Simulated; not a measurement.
# SrAl2S4 (Cccm): V_Al, q = +1

Aim: the structure, spin and electronic states of V_Al in SrAl2S4 (Cccm) with charge +1. The model is a cell of 56 host atoms with 1 Al taken out.

Method: plane-wave PAW DFT, PBEsol; relaxation and single points of a defect supercell at fixed charge in a uniform background.

## (1) Starting point

The cell holds 55 atoms: 8 Sr, 15 Al and 32 S. Cell: a = 14.695 Å, b = 11.978 Å, c = 11.937 Å, α = 75.8°, β = 52.2°, γ = 52.0°. It derives from SrAl2S4 (space group Cccm). Nearest the centre at fractional (0.619, 0.381, 0.620): S30 at 2.25 Å, S47 at 2.27 Å, S53 at 2.27 Å, S27 at 2.29 Å, Al13 at 2.95 Å, Al14 at 2.98 Å, S25 at 3.71 Å, Sr4 at 3.76 Å. The cell carries charge +1.

The host's dielectric constants go in as inputs: (5.15, 4.65, 4.64) for the electrons alone, (9.32, 8.46, 7.92) with the ions, computed on the host (DFPT, PBEsol).

The cell's shortest repeat is 11.8 Å.

Spin is on, and the cell's moment is fixed at 2 μB.

## (2) Relaxing the atoms, PBEsol

Each atom starts 0.05 Å or so off its site in a random direction: a symmetric start keeps its symmetry, and would miss off-centre moves and Jahn–Teller distortions. Forces are taken at one point at (¼, ¼, ¼). The cell holds 1 electron fewer than the neutral one, with a uniform background that keeps it neutral on the whole. The moment is locked at 2 μB to get this spin state; other moments, where tried, are runs of their own.

File qp1_M2.relax/input.yaml:

```yaml
crystal:
  lattice:
    - [0.0, 10.36681709, 10.41477452]
    - [5.91708563, 0.0, 10.41477452]
    - [5.91708563, 10.36681709, 0.0]
  atoms:
    - { symbol: Sr, position: [0.375, 0.875, 0.125] }
    - { symbol: Sr, position: [0.375, 0.875, 0.625] }
    - { symbol: Sr, position: [0.875, 0.375, 0.125] }
    - { symbol: Sr, position: [0.875, 0.375, 0.625] }
    - { symbol: Sr, position: [0.125, 0.625, 0.375] }
    - { symbol: Sr, position: [0.125, 0.625, 0.875] }
    - { symbol: Sr, position: [0.625, 0.125, 0.375] }
    - { symbol: Sr, position: [0.625, 0.125, 0.875] }
    - { symbol: Al, position: [0.11860939, 0.88139061, 0.11981368] }
    - { symbol: Al, position: [0.11860939, 0.88139061, 0.61981368] }
    - { symbol: Al, position: [0.61860939, 0.38139061, 0.11981368] }
    - { symbol: Al, position: [0.38139061, 0.61860939, 0.38018632] }
    - { symbol: Al, position: [0.38139061, 0.61860939, 0.88018632] }
    - { symbol: Al, position: [0.88139061, 0.11860939, 0.38018632] }
    - { symbol: Al, position: [0.88139061, 0.11860939, 0.88018632] }
    - { symbol: Al, position: [0.36981368, 0.13018632, 0.36860939] }
    - { symbol: Al, position: [0.36981368, 0.13018632, 0.86860939] }
    - { symbol: Al, position: [0.86981368, 0.63018632, 0.36860939] }
    - { symbol: Al, position: [0.86981368, 0.63018632, 0.86860939] }
    - { symbol: Al, position: [0.13018632, 0.36981368, 0.13139061] }
    - { symbol: Al, position: [0.13018632, 0.36981368, 0.63139061] }
    - { symbol: Al, position: [0.63018632, 0.86981368, 0.13139061] }
    - { symbol: Al, position: [0.63018632, 0.86981368, 0.63139061] }
    - { symbol: S, position: [0.32363615, 0.67636385, 0.09106717] }
    - { symbol: S, position: [0.32363615, 0.67636385, 0.59106717] }
    - { symbol: S, position: [0.82363615, 0.17636385, 0.09106717] }
    - { symbol: S, position: [0.82363615, 0.17636385, 0.59106717] }
    - { symbol: S, position: [0.17636385, 0.82363615, 0.40893283] }
    - { symbol: S, position: [0.17636385, 0.82363615, 0.90893283] }
    - { symbol: S, position: [0.67636385, 0.32363615, 0.40893283] }
    - { symbol: S, position: [0.67636385, 0.32363615, 0.90893283] }
    - { symbol: S, position: [0.34106717, 0.15893283, 0.07363615] }
    - { symbol: S, position: [0.34106717, 0.15893283, 0.57363615] }
    - { symbol: S, position: [0.84106717, 0.65893283, 0.07363615] }
    - { symbol: S, position: [0.84106717, 0.65893283, 0.57363615] }
    - { symbol: S, position: [0.15893283, 0.34106717, 0.42636385] }
    - { symbol: S, position: [0.15893283, 0.34106717, 0.92636385] }
    - { symbol: S, position: [0.65893283, 0.84106717, 0.42636385] }
    - { symbol: S, position: [0.65893283, 0.84106717, 0.92636385] }
    - { symbol: S, position: [0.41743096, 0.91743096, 0.33256904] }
    - { symbol: S, position: [0.41743096, 0.91743096, 0.83256904] }
    - { symbol: S, position: [0.91743096, 0.41743096, 0.33256904] }
    - { symbol: S, position: [0.91743096, 0.41743096, 0.83256904] }
    - { symbol: S, position: [0.08256904, 0.08256904, 0.16743096] }
    - { symbol: S, position: [0.08256904, 0.08256904, 0.66743096] }
    - { symbol: S, position: [0.58256904, 0.58256904, 0.16743096] }
    - { symbol: S, position: [0.58256904, 0.58256904, 0.66743096] }
    - { symbol: S, position: [0.08256904, 0.58256904, 0.16743096] }
    - { symbol: S, position: [0.08256904, 0.58256904, 0.66743096] }
    - { symbol: S, position: [0.58256904, 0.08256904, 0.16743096] }
    - { symbol: S, position: [0.58256904, 0.08256904, 0.66743096] }
    - { symbol: S, position: [0.41743096, 0.41743096, 0.33256904] }
    - { symbol: S, position: [0.41743096, 0.41743096, 0.83256904] }
    - { symbol: S, position: [0.91743096, 0.91743096, 0.33256904] }
    - { symbol: S, position: [0.91743096, 0.91743096, 0.83256904] }
  host:
    repeats: [1, 1, 1]
    atoms:
      - { symbol: Sr, position: [0.375, 0.875, 0.125] }
      - { symbol: Sr, position: [0.375, 0.875, 0.625] }
      # ... 54 more atoms of the perfect host
total_charge: 1
basis:
  ecutwfc: 420
  xc_grid: 2
hamiltonian:
  xc: pbesol
kpoints:
  mp_grid: { grid: [1, 1, 1], shift: [0.25, 0.25, 0.25] }
magnetization:
  spin_polarized: true
  initial_magnetization: 2
  spin_locking: { lock_magnetization: hard }
scf:
  occupations: { method: fixed }
  max_iter: 100
output:
  forces: true
  charged_corrections:
    epsilon: [5.15, 4.65, 4.64]
    static_epsilon: [9.32, 8.46, 7.92]
    defect_position: [0.619155, 0.380845, 0.62021]
relax:
  f_tol: 0.02
  max_steps: 80
  random_displacement: { amplitude: 0.05, seed: 4409 }
checkpoint:
  write: "../qp1_M2.relax.run"
  compress: false
  write_wavefunctions: true
  write_every: 100000
```

Command:

```sh
> dft run input.yaml --threads 8 --pin off --max-ram 22609MiB --backend cpu --events-out ev --progress --plain --runs-dir out
```

Numbers of over 12 decimals in the logs are rounded to 6 here.

What it wrote:

```text
[... repeated set-up lines and file paths are left out, and long positions are rounded to six places ...]
Engine: dft, aarch64-unknown-linux-gnu
Pseudopotentials: kind: paw
Pseudopotential: Sr, paw, valence charge 10, recommended cutoff 420 eV (normal), Sr.paw
Pseudopotential: Al, paw, valence charge 3, recommended cutoff 420 eV (normal), Al.paw
Pseudopotential: S, paw, valence charge 6, recommended cutoff 420 eV (normal), S.paw
Functional definition: PBEsol
  exchange = pbesol_x
  correlation = pbesol_c
Crystal: 55 atoms, lattice volume = 1277.713 Å³
Basis set: ecut = 420 eV, 24919 PW (Γ), exchange–correlation on 200×162×160 points (8 copies of the dense FFT grid, shifted against one another)
Bands: 214, of which v1, the nominal top of the filled ones, is band 158 counted from 1 (157 counted from 0)
Symmetry: 1 space group operations
k-points: 1
Non-local potential: Sr, projectors of the file, l = 0: 3, l = 1: 2, l = 2: 2
Non-local potential: Al, projectors of the file, l = 0: 2, l = 1: 2, l = 2: 1
Non-local potential: S, projectors of the file, l = 0: 2, l = 1: 2, l = 2: 2
PAW form: soft (Blöchl's): semilocal exchange-correlation on the pseudo side does not see the compensation charge
PAW frozen core: Sr, regenerated for the run's functional, and the local potential with it (the file was generated under x = pbe(κ = 0.804, μ = 0.219515), c = pbe(β = 0.066725))
PAW frozen core: Al, regenerated for the run's functional, and the local potential with it (the file was generated under x = pbe(κ = 0.804, μ = 0.219515), c = pbe(β = 0.066725))
PAW frozen core: S, regenerated for the run's functional, and the local potential with it (the file was generated under x = pbe(κ = 0.804, μ = 0.219515), c = pbe(β = 0.066725))
PAW one-centre angular grid: Sr, 110 points (default); XC on 64 Gauss nodes
PAW one-centre angular grid: Al, 110 points (default); XC on 64 Gauss nodes
PAW one-centre angular grid: S, 110 points (default); XC on 64 Gauss nodes
Initial density: superposition of atomic densities (chi_scale 0.1, normalization cell, long waves kept (reshape's long-wave potential 0.07 eV rms))
Starting moments: Σ|m| = 2 μB on 55 of 55 sites
Initial wavefunctions: pseudopotential atomic-orbital guess
Functional: x = pbesol(κ = 0.804, μ = 0.123457), c = pbesol(β = 0.046)
SCF iter   1: F=—  HF=-64215.126505 eV  |F-HF|=—  |Δ(HF+E_count)|=         —  Δρ=2.15e-2 (↑1.91e-2 ↓2.15e-2)  dr2=3.79e1  dr2_m=2.27e-1  M=2.000 μB ∫|m|=2.030 μB  β_m=0.30  ethr=3.10e-3  ⟨swp⟩=9.0  Hψ=1982  notcnv=0  defer=106
preconditioner: auto → Resta (q_TF=auto, 2.162 Å⁻¹)  ε∞=4.0  [insulator: Δε(μ)=0.039 eV  Ē_g=9.564 eV  n_scr=192 (ndim 8)  ℏωp=16.5 eV  f_vac=0.000  ε∞_Penn≈4.0]
spin=Collinear: Resta preconditioning applied to the charge; magnetization (m = ρ↑ − ρ↓) channel mixes plain (no charge-response kernel on spin).
SCF iter   2: F=—  HF=-64208.450783 eV  |F-HF|=—  |Δ(HF+E_count)|=    6.68e0  Δρ=1.48e-2 (↑1.43e-2 ↓1.48e-2)  dr2=2.02e1  dr2_m=1.26e-1  M=2.000 μB ∫|m|=2.031 μB  β_m=0.55  ethr=3.10e-3  ⟨swp⟩=4.0  Hψ=764  notcnv=0  defer=107
SCF iter   3: F=—  HF=-64205.249993 eV  |F-HF|=—  |Δ(HF+E_count)|=    3.20e0  Δρ=1.38e-2 (↑1.06e-2 ↓1.38e-2)  dr2=2.38e1  dr2_m=1.24e-1  M=2.000 μB ∫|m|=2.074 μB  β_m=0.50  ethr=3.10e-3  ⟨swp⟩=3.0  Hψ=704  notcnv=0  defer=108
SCF iter   4: F=—  HF=-64202.565899 eV  |F-HF|=—  |Δ(HF+E_count)|=    2.68e0  Δρ=7.60e-3 (↑7.60e-3 ↓7.57e-3)  dr2=9.19e0  dr2_m=6.36e-2  M=2.000 μB ∫|m|=2.230 μB  β_m=0.56  ethr=3.10e-3  ⟨swp⟩=4.0  Hψ=613  notcnv=0  defer=106
SCF iter   5: F=—  HF=-64202.111658 eV  |F-HF|=—  |Δ(HF+E_count)|=   4.54e-1  Δρ=3.99e-3 (↑2.70e-3 ↓3.99e-3)  dr2=1.16e0  dr2_m=2.57e-2  M=2.000 μB ∫|m|=2.160 μB  β_m=0.55  ethr=2.91e-3  ⟨swp⟩=2.5  Hψ=396  notcnv=0  defer=105
SCF iter   6: F=—  HF=-64202.075902 eV  |F-HF|=—  |Δ(HF+E_count)|=   3.58e-2  Δρ=2.57e-3 (↑2.02e-3 ↓2.57e-3)  dr2=7.21e-1  dr2_m=8.81e-3  M=2.000 μB ∫|m|=2.150 μB  β_m=0.66  ethr=3.67e-4  ⟨swp⟩=3.0  Hψ=440  notcnv=0  defer=108
SCF iter   7: F=—  HF=-64202.067785 eV  |F-HF|=—  |Δ(HF+E_count)|=   8.12e-3  Δρ=2.19e-3 (↑2.19e-3 ↓1.98e-3)  dr2=6.49e-1  dr2_m=5.08e-3  M=2.000 μB ∫|m|=2.228 μB  β_m=0.52  ethr=2.28e-4  ⟨swp⟩=3.0  Hψ=409  notcnv=0  defer=108
SCF iter   8: F=—  HF=-64202.035970 eV  |F-HF|=—  |Δ(HF+E_count)|=   3.18e-2  Δρ=1.58e-3 (↑1.58e-3 ↓5.40e-4)  dr2=9.99e-2  dr2_m=7.95e-3  M=2.000 μB ∫|m|=2.314 μB  β_m=0.48  ethr=2.05e-4  ⟨swp⟩=3.0  Hψ=338  notcnv=0  defer=108
SCF iter   9: F=—  HF=-64202.038672 eV  |F-HF|=—  |Δ(HF+E_count)|=   2.70e-3  Δρ=7.71e-4 (↑7.37e-4 ↓7.71e-4)  dr2=1.48e-2  dr2_m=5.16e-3  M=2.000 μB ∫|m|=2.332 μB  β_m=0.74  ethr=3.16e-5  ⟨swp⟩=3.5  Hψ=547  notcnv=0  defer=108
SCF iter  10: F=—  HF=-64202.060871 eV  |F-HF|=—  |Δ(HF+E_count)|=   2.22e-2  Δρ=1.35e-3 (↑1.35e-3 ↓4.53e-4)  dr2=5.46e-2  dr2_m=7.11e-3  M=2.000 μB ∫|m|=2.537 μB  β_m=0.70  ethr=4.67e-6  ⟨swp⟩=4.0  Hψ=588  notcnv=0  defer=108  recentre
SCF iter  11: F=—  HF=-64202.061614 eV  |F-HF|=—  |Δ(HF+E_count)|=   7.43e-4  Δρ=5.68e-4 (↑5.68e-4 ↓4.51e-4)  dr2=8.58e-3  dr2_m=2.36e-3  M=2.000 μB ∫|m|=2.528 μB  β_m=0.78  ethr=4.67e-6  ⟨swp⟩=3.5  Hψ=551  notcnv=0  defer=108
SCF iter  12: F=—  HF=-64202.070797 eV  |F-HF|=—  |Δ(HF+E_count)|=   9.18e-3  Δρ=4.79e-4 (↑4.79e-4 ↓3.14e-4)  dr2=9.51e-3  dr2_m=1.19e-3  M=2.000 μB ∫|m|=2.632 μB  β_m=0.84  ethr=2.72e-6  ⟨swp⟩=3.5  Hψ=789  notcnv=0  defer=108
SCF iter  13: F=—  HF=-64202.071038 eV  |F-HF|=—  |Δ(HF+E_count)|=   2.41e-4  Δρ=2.09e-4 (↑2.09e-4 ↓1.51e-4)  dr2=1.55e-3  dr2_m=2.61e-4  M=2.000 μB ∫|m|=2.625 μB  β_m=0.81  ethr=2.72e-6  ⟨swp⟩=3.0  Hψ=553  notcnv=0  defer=108
SCF iter  14: F=—  HF=-64202.071339 eV  |F-HF|=—  |Δ(HF+E_count)|=   3.01e-4  Δρ=1.82e-4 (↑1.82e-4 ↓8.33e-5)  dr2=7.73e-4  dr2_m=1.68e-4  M=2.000 μB ∫|m|=2.622 μB  β_m=0.90  ethr=4.90e-7  ⟨swp⟩=2.0  Hψ=558  notcnv=0  defer=108
SCF iter  15: F=—  HF=-64202.071581 eV  |F-HF|=—  |Δ(HF+E_count)|=   2.42e-4  Δρ=1.02e-4 (↑1.02e-4 ↓4.49e-5)  dr2=3.03e-4  dr2_m=5.25e-5  M=2.000 μB ∫|m|=2.621 μB  β_m=0.95  ethr=2.45e-7  ⟨swp⟩=2.0  Hψ=568  notcnv=0  defer=108
SCF iter  16: F=—  HF=-64202.071641 eV  |F-HF|=—  |Δ(HF+E_count)|=   5.97e-5  Δρ=6.64e-5 (↑6.64e-5 ↓4.75e-5)  dr2=1.23e-4  dr2_m=3.02e-5  M=2.000 μB ∫|m|=2.620 μB  β_m=0.98  ethr=9.60e-8  ⟨swp⟩=2.0  Hψ=551  notcnv=0  defer=108
SCF iter  17: F=—  HF=-64202.071715 eV  |F-HF|=—  |Δ(HF+E_count)|=   7.41e-5  Δρ=9.94e-5 (↑9.94e-5 ↓1.99e-5)  dr2=3.16e-4  dr2_m=3.51e-5  M=2.000 μB ∫|m|=2.623 μB  β_m=0.30  ethr=3.90e-8  ⟨swp⟩=2.0  Hψ=566  notcnv=0  defer=108  recentre
[...]
relax step   6: F+E_penalty+E_count = -64203.78857486 eV  Δ(F+E_penalty+E_count) = +4.279e-3 eV  max|allowed force component| = 2.683e0 eV/Å  Δτ_max = 0.1949 Å  (12 SCF iters, dr2 threshold 1.00e-4 eV, rejected (line search))
relax step   7: F+E_penalty+E_count = -64203.96879266 eV  Δ(F+E_penalty+E_count) = -1.759e-1 eV  max|allowed force component| = 5.871e-1 eV/Å  Δτ_max = 0.0955 Å  (9 SCF iters, accepted)
relax step   8: F+E_penalty+E_count = -64204.03151585 eV  Δ(F+E_penalty+E_count) = -6.272e-2 eV  max|allowed force component| = 2.165e-1 eV/Å  Δτ_max = 0.0973 Å  (6 SCF iters, dr2 threshold 8.38e-5 eV, accepted)
relax step   9: F+E_penalty+E_count = -64204.08301977 eV  Δ(F+E_penalty+E_count) = -5.150e-2 eV  max|allowed force component| = 1.828e-1 eV/Å  Δτ_max = 0.1500 Å  (7 SCF iters, dr2 threshold 6.37e-6 eV, accepted)
relax step  10: F+E_penalty+E_count = -64204.13543180 eV  Δ(F+E_penalty+E_count) = -5.241e-2 eV  max|allowed force component| = 1.038e-1 eV/Å  Δτ_max = 0.1951 Å  (7 SCF iters, dr2 threshold 4.54e-6 eV, accepted)
relax step  11: F+E_penalty+E_count = -64204.18191778 eV  Δ(F+E_penalty+E_count) = -4.649e-2 eV  max|allowed force component| = 1.232e-1 eV/Å  Δτ_max = 0.1953 Å  (7 SCF iters, dr2 threshold 3.47e-6 eV, accepted)
relax step  12: F+E_penalty+E_count = -64204.21724499 eV  Δ(F+E_penalty+E_count) = -3.533e-2 eV  max|allowed force component| = 9.404e-2 eV/Å  Δτ_max = 0.1962 Å  (7 SCF iters, dr2 threshold 4.89e-6 eV, accepted)
relax step  13: F+E_penalty+E_count = -64204.22252809 eV  Δ(F+E_penalty+E_count) = -5.283e-3 eV  max|allowed force component| = 7.391e-2 eV/Å  Δτ_max = 0.0727 Å  (6 SCF iters, dr2 threshold 5.15e-6 eV, accepted)
relax step  14: F+E_penalty+E_count = -64204.22554316 eV  Δ(F+E_penalty+E_count) = -3.015e-3 eV  max|allowed force component| = 1.719e-2 eV/Å  Δτ_max = 0.0276 Å  (6 SCF iters, dr2 threshold 3.18e-6 eV, accepted)
iter 1 solved again at ethr=3.40e-11 eV; its pass at ethr=3.10e-3 eV (dr2=1.07e-7 eV) is discarded
SCF iter   1: F=—  HF=-64204.225543 eV  |F-HF|=—  |Δ(HF+E_count)|=         —  Δρ=1.35e-6 (↑1.22e-6 ↓1.35e-6)  dr2=1.08e-7  dr2_m=4.03e-9  M=2.000 μB ∫|m|=2.110 μB  β_m=0.30  ethr=3.40e-11  ⟨swp⟩=1.0  Hψ=988  notcnv=0  defer=103
iter 2 did not close the SCF: its close was put off for a magnetic moment that had not settled (scf_convergence_deferred on its scf_iter line)
SCF iter   2: F=-64204.225543 eV  HF=-64204.225543 eV  |F-HF|=5.83e-8  |Δ(HF+E_count)|=   2.87e-8  Δρ=9.63e-7 (↑9.09e-7 ↓9.63e-7)  dr2=5.22e-8  dr2_m=2.06e-9  M=2.000 μB ∫|m|=2.110 μB  β_m=0.63  ethr=3.16e-11  ⟨swp⟩=2.0  Hψ=1058  notcnv=0
SCF iter   3: F=-64204.225543 eV  HF=-64204.225543 eV  |F-HF|=1.01e-8  |Δ(HF+E_count)|=   6.11e-8  Δρ=3.29e-7 (↑2.95e-7 ↓3.29e-7)  dr2=8.53e-9  dr2_m=1.60e-10  M=2.000 μB ∫|m|=2.110 μB  ethr=1.65e-11  ⟨swp⟩=2.0  Hψ=1060  notcnv=0
SCF 15 converged in 3 iterations: F = -64204.225543 eV  dr2 = 8.53e-9
relax step  15: F+E_penalty+E_count = -64204.22554320 eV  Δ(F+E_penalty+E_count) = -3.992e-8 eV  max|allowed force component| = 1.718e-2 eV/Å  Δτ_max = 0.0000 Å  (3 SCF iters, accepted)
NSCF: frozen V_eff on 1 k-points
the band table was solved once a step of the walk had ended and its energy, with any forces and stress, was formed, with the checks that follow a solve (2393 applications of the Hamiltonian). They found nothing against the state; [...]
SCF converged after 3 iterations
Magnetization: 2.0000 μB (159.0000 up, 157.0000 down)
Absolute magnetization: 2.1081 μB (∫|ρ↑−ρ↓|, with the PAW one-centre terms)
Spin contamination: 0.0042 ħ² per cell (⟨S²⟩ above its minimum at these occupations)
Per-site moments (μB) at R_I (Å): [(0.000177139, 1.256648), (0.00194454, 1.264726), (0.00276691, 1.243677), [... 52 left out ...]
Free energy (F): -64204.225543 eV
Harris-Foulkes:  -64204.225543 eV  (|F-HF|=1.01e-8)
Internal energy: -64204.225543 eV  (E = F + TS)
E sigma→0 (E₀):  -64204.225543 eV
Fermi energy:    4.811910 (↑ 4.811910, ↓ 4.223535) eV
--- Per-component energies (eV) ---
  E_band       = -1033.413228
  E_kinetic    = 5738.620589
  E_local      = -10491.877867  (includes V_loc(G=0)·N_el)
  E_nonlocal   = 2691.463178
  E_hartree    = 3055.508992
  E_xc         = -5047.511755
  E_vxc        = -4534.841694  (∫ρ·V_xc dr)
  E_paw        = -46671.578210  (= ΣΔE_a)
  E_vpaw       = -547.795217  (= ΣTr[D̂ρ^β])
  E_aug_tail   = 0.000003  (compensation charges beyond the density's cutoff)
  E_ewald      = -13482.194716
  E_core_change = 3.344242  (= ΣΔE_core)
  E_smearing   = -0.000000  (= −TS)
  E_closure    = 0.000000  (closes the sum)
  E_deformation_potential = 12.093208  (in the stress; not in F)
  Σ components = -64204.225543   (vs F -64204.225543, Δ=0.00e0)
--- Forces (eV/Å), atoms counted from 1 ---
  atom   1  Sr    -0.00199637    -0.00032216    -0.00145971
  atom   2  Sr     0.00180151    -0.00089224    -0.00159213
  [... 1 atom left out ...]
  atom   4  Sr     0.00203227    -0.00188302    -0.00184512
  [... 3 atoms left out ...]
  atom   8  Sr     0.00248907     0.00476328    -0.00172168
  [... 4 atoms left out ...]
  atom  13  Al    -0.01718099     0.00204800    -0.00145047
  atom  14  Al    -0.01256732     0.00825084    -0.00185532
  [... 10 atoms left out ...]
  atom  25  S      0.00573533     0.00392942     0.00298582
  [... 1 atom left out ...]
  atom  27  S      0.01468562     0.01196291     0.00361510
  [... 2 atoms left out ...]
  atom  30  S      0.00043233    -0.01048207    -0.00003565
  [... 11 atoms left out ...]
  atom  42  S      0.00018239     0.00030484    -0.00537401
  [... 4 atoms left out ...]
  atom  47  S      0.00277077     0.00218834    -0.00060745
  [... 5 atoms left out ...]
  atom  53  S     -0.00482284    -0.00209955     0.00741672
  [... 2 atoms left out ...]
  max |Σ_I F_I| component: 3.56e-5 eV/Å
--- Charged-cell corrections in eV (Makov–Payne, q = +1.000 e, ε = [9.320, 8.460, 7.920]) ---
  F (periodic)     = -64204.225543  (uncorrected; the corrections below are reported, never added to it)
  E_corr1          = +0.223219  (monopole, q²α_M/2ε̄L, of the cell on which ε is isotropic)
  F Makov-Payne    = -64204.002324  (F + E_corr1; no measured alignment; for a localised charge, not one spread in a band: unchecked)
  no potential alignment in this run, which stands beside a crystal: run the host's input off dft write-host-input, and read the two finished runs by dft place-levels (neither reads a slab, a wire or a sheet, whose cell leaves a vacuum)
--- Band table (eV) ---
  k-point 0 ↑: bands = ["-29.2816", "-29.2767", "-29.2198", "-29.2196", [... 206 left out ...] "10.4906", "10.5163", "10.5793", "10.6198"]
  k-point 0 ↓: bands = ["-29.2823", "-29.2773", "-29.2181", "-29.2179", [... 206 left out ...] "10.5146", "10.5375", "10.5953", "10.6414"]
--- Relaxed structure (15 steps of the walk, 14 accepted, 0 SCFs on fresh bases) ---
  F+E_penalty+E_count = -64204.22554320 eV   max|allowed force component| = 1.718e-2 eV/Å
  atoms:
    - { symbol: Sr, position: [0.381133, 0.868853, 0.124289] }
    - { symbol: Sr, position: [0.378931, 0.869914, 0.624414] }
    [... 1 atom left out ...]
    - { symbol: Sr, position: [0.871391, 0.387375, 0.631333] }
    [... 3 atoms left out ...]
    - { symbol: Sr, position: [0.612603, 0.129009, 0.889426] }
    [... 4 atoms left out ...]
    - { symbol: Al, position: [0.387058, 0.612304, 0.879067] }
    - { symbol: Al, position: [0.881584, 0.119300, 0.366651] }
    [... 10 atoms left out ...]
    - { symbol: S, position: [0.327509, 0.672286, 0.590128] }
    [... 1 atom left out ...]
    - { symbol: S, position: [0.690621, 0.310602, 0.579556] }
    [... 2 atoms left out ...]
    - { symbol: S, position: [0.671145, 0.329008, 0.415257] }
    [... 11 atoms left out ...]
    - { symbol: S, position: [0.918194, 0.416443, 0.334761] }
    [... 4 atoms left out ...]
    - { symbol: S, position: [0.585143, 0.585255, 0.674095] }
    [... 5 atoms left out ...]
    - { symbol: S, position: [0.409595, 0.415969, 0.851035] }
    [... 2 atoms left out ...]
```

Elapsed: 5.1 min, on 8 threads of Arm Neoverse V2, shared host; peak memory 3.2 GiB.

(Continued in part 2 of 2.)

[Logs are printed without paths, hosts, clocks, repeated set-up lines and the standing remarks that a program may print on its own settings, such as how far it seeks lower states.]

[Hosts, paths, dates, database ids (printed as entryN), source tags and the programs' standing remarks are cut or masked in the printed files.]

[A defect's name tells the site on which it was built; relaxed atoms can leave that site.]

[For some hosts the program warned that the k-mesh of the response run may be too coarse for force constants and the static dielectric constant; such warnings are not shown here.]
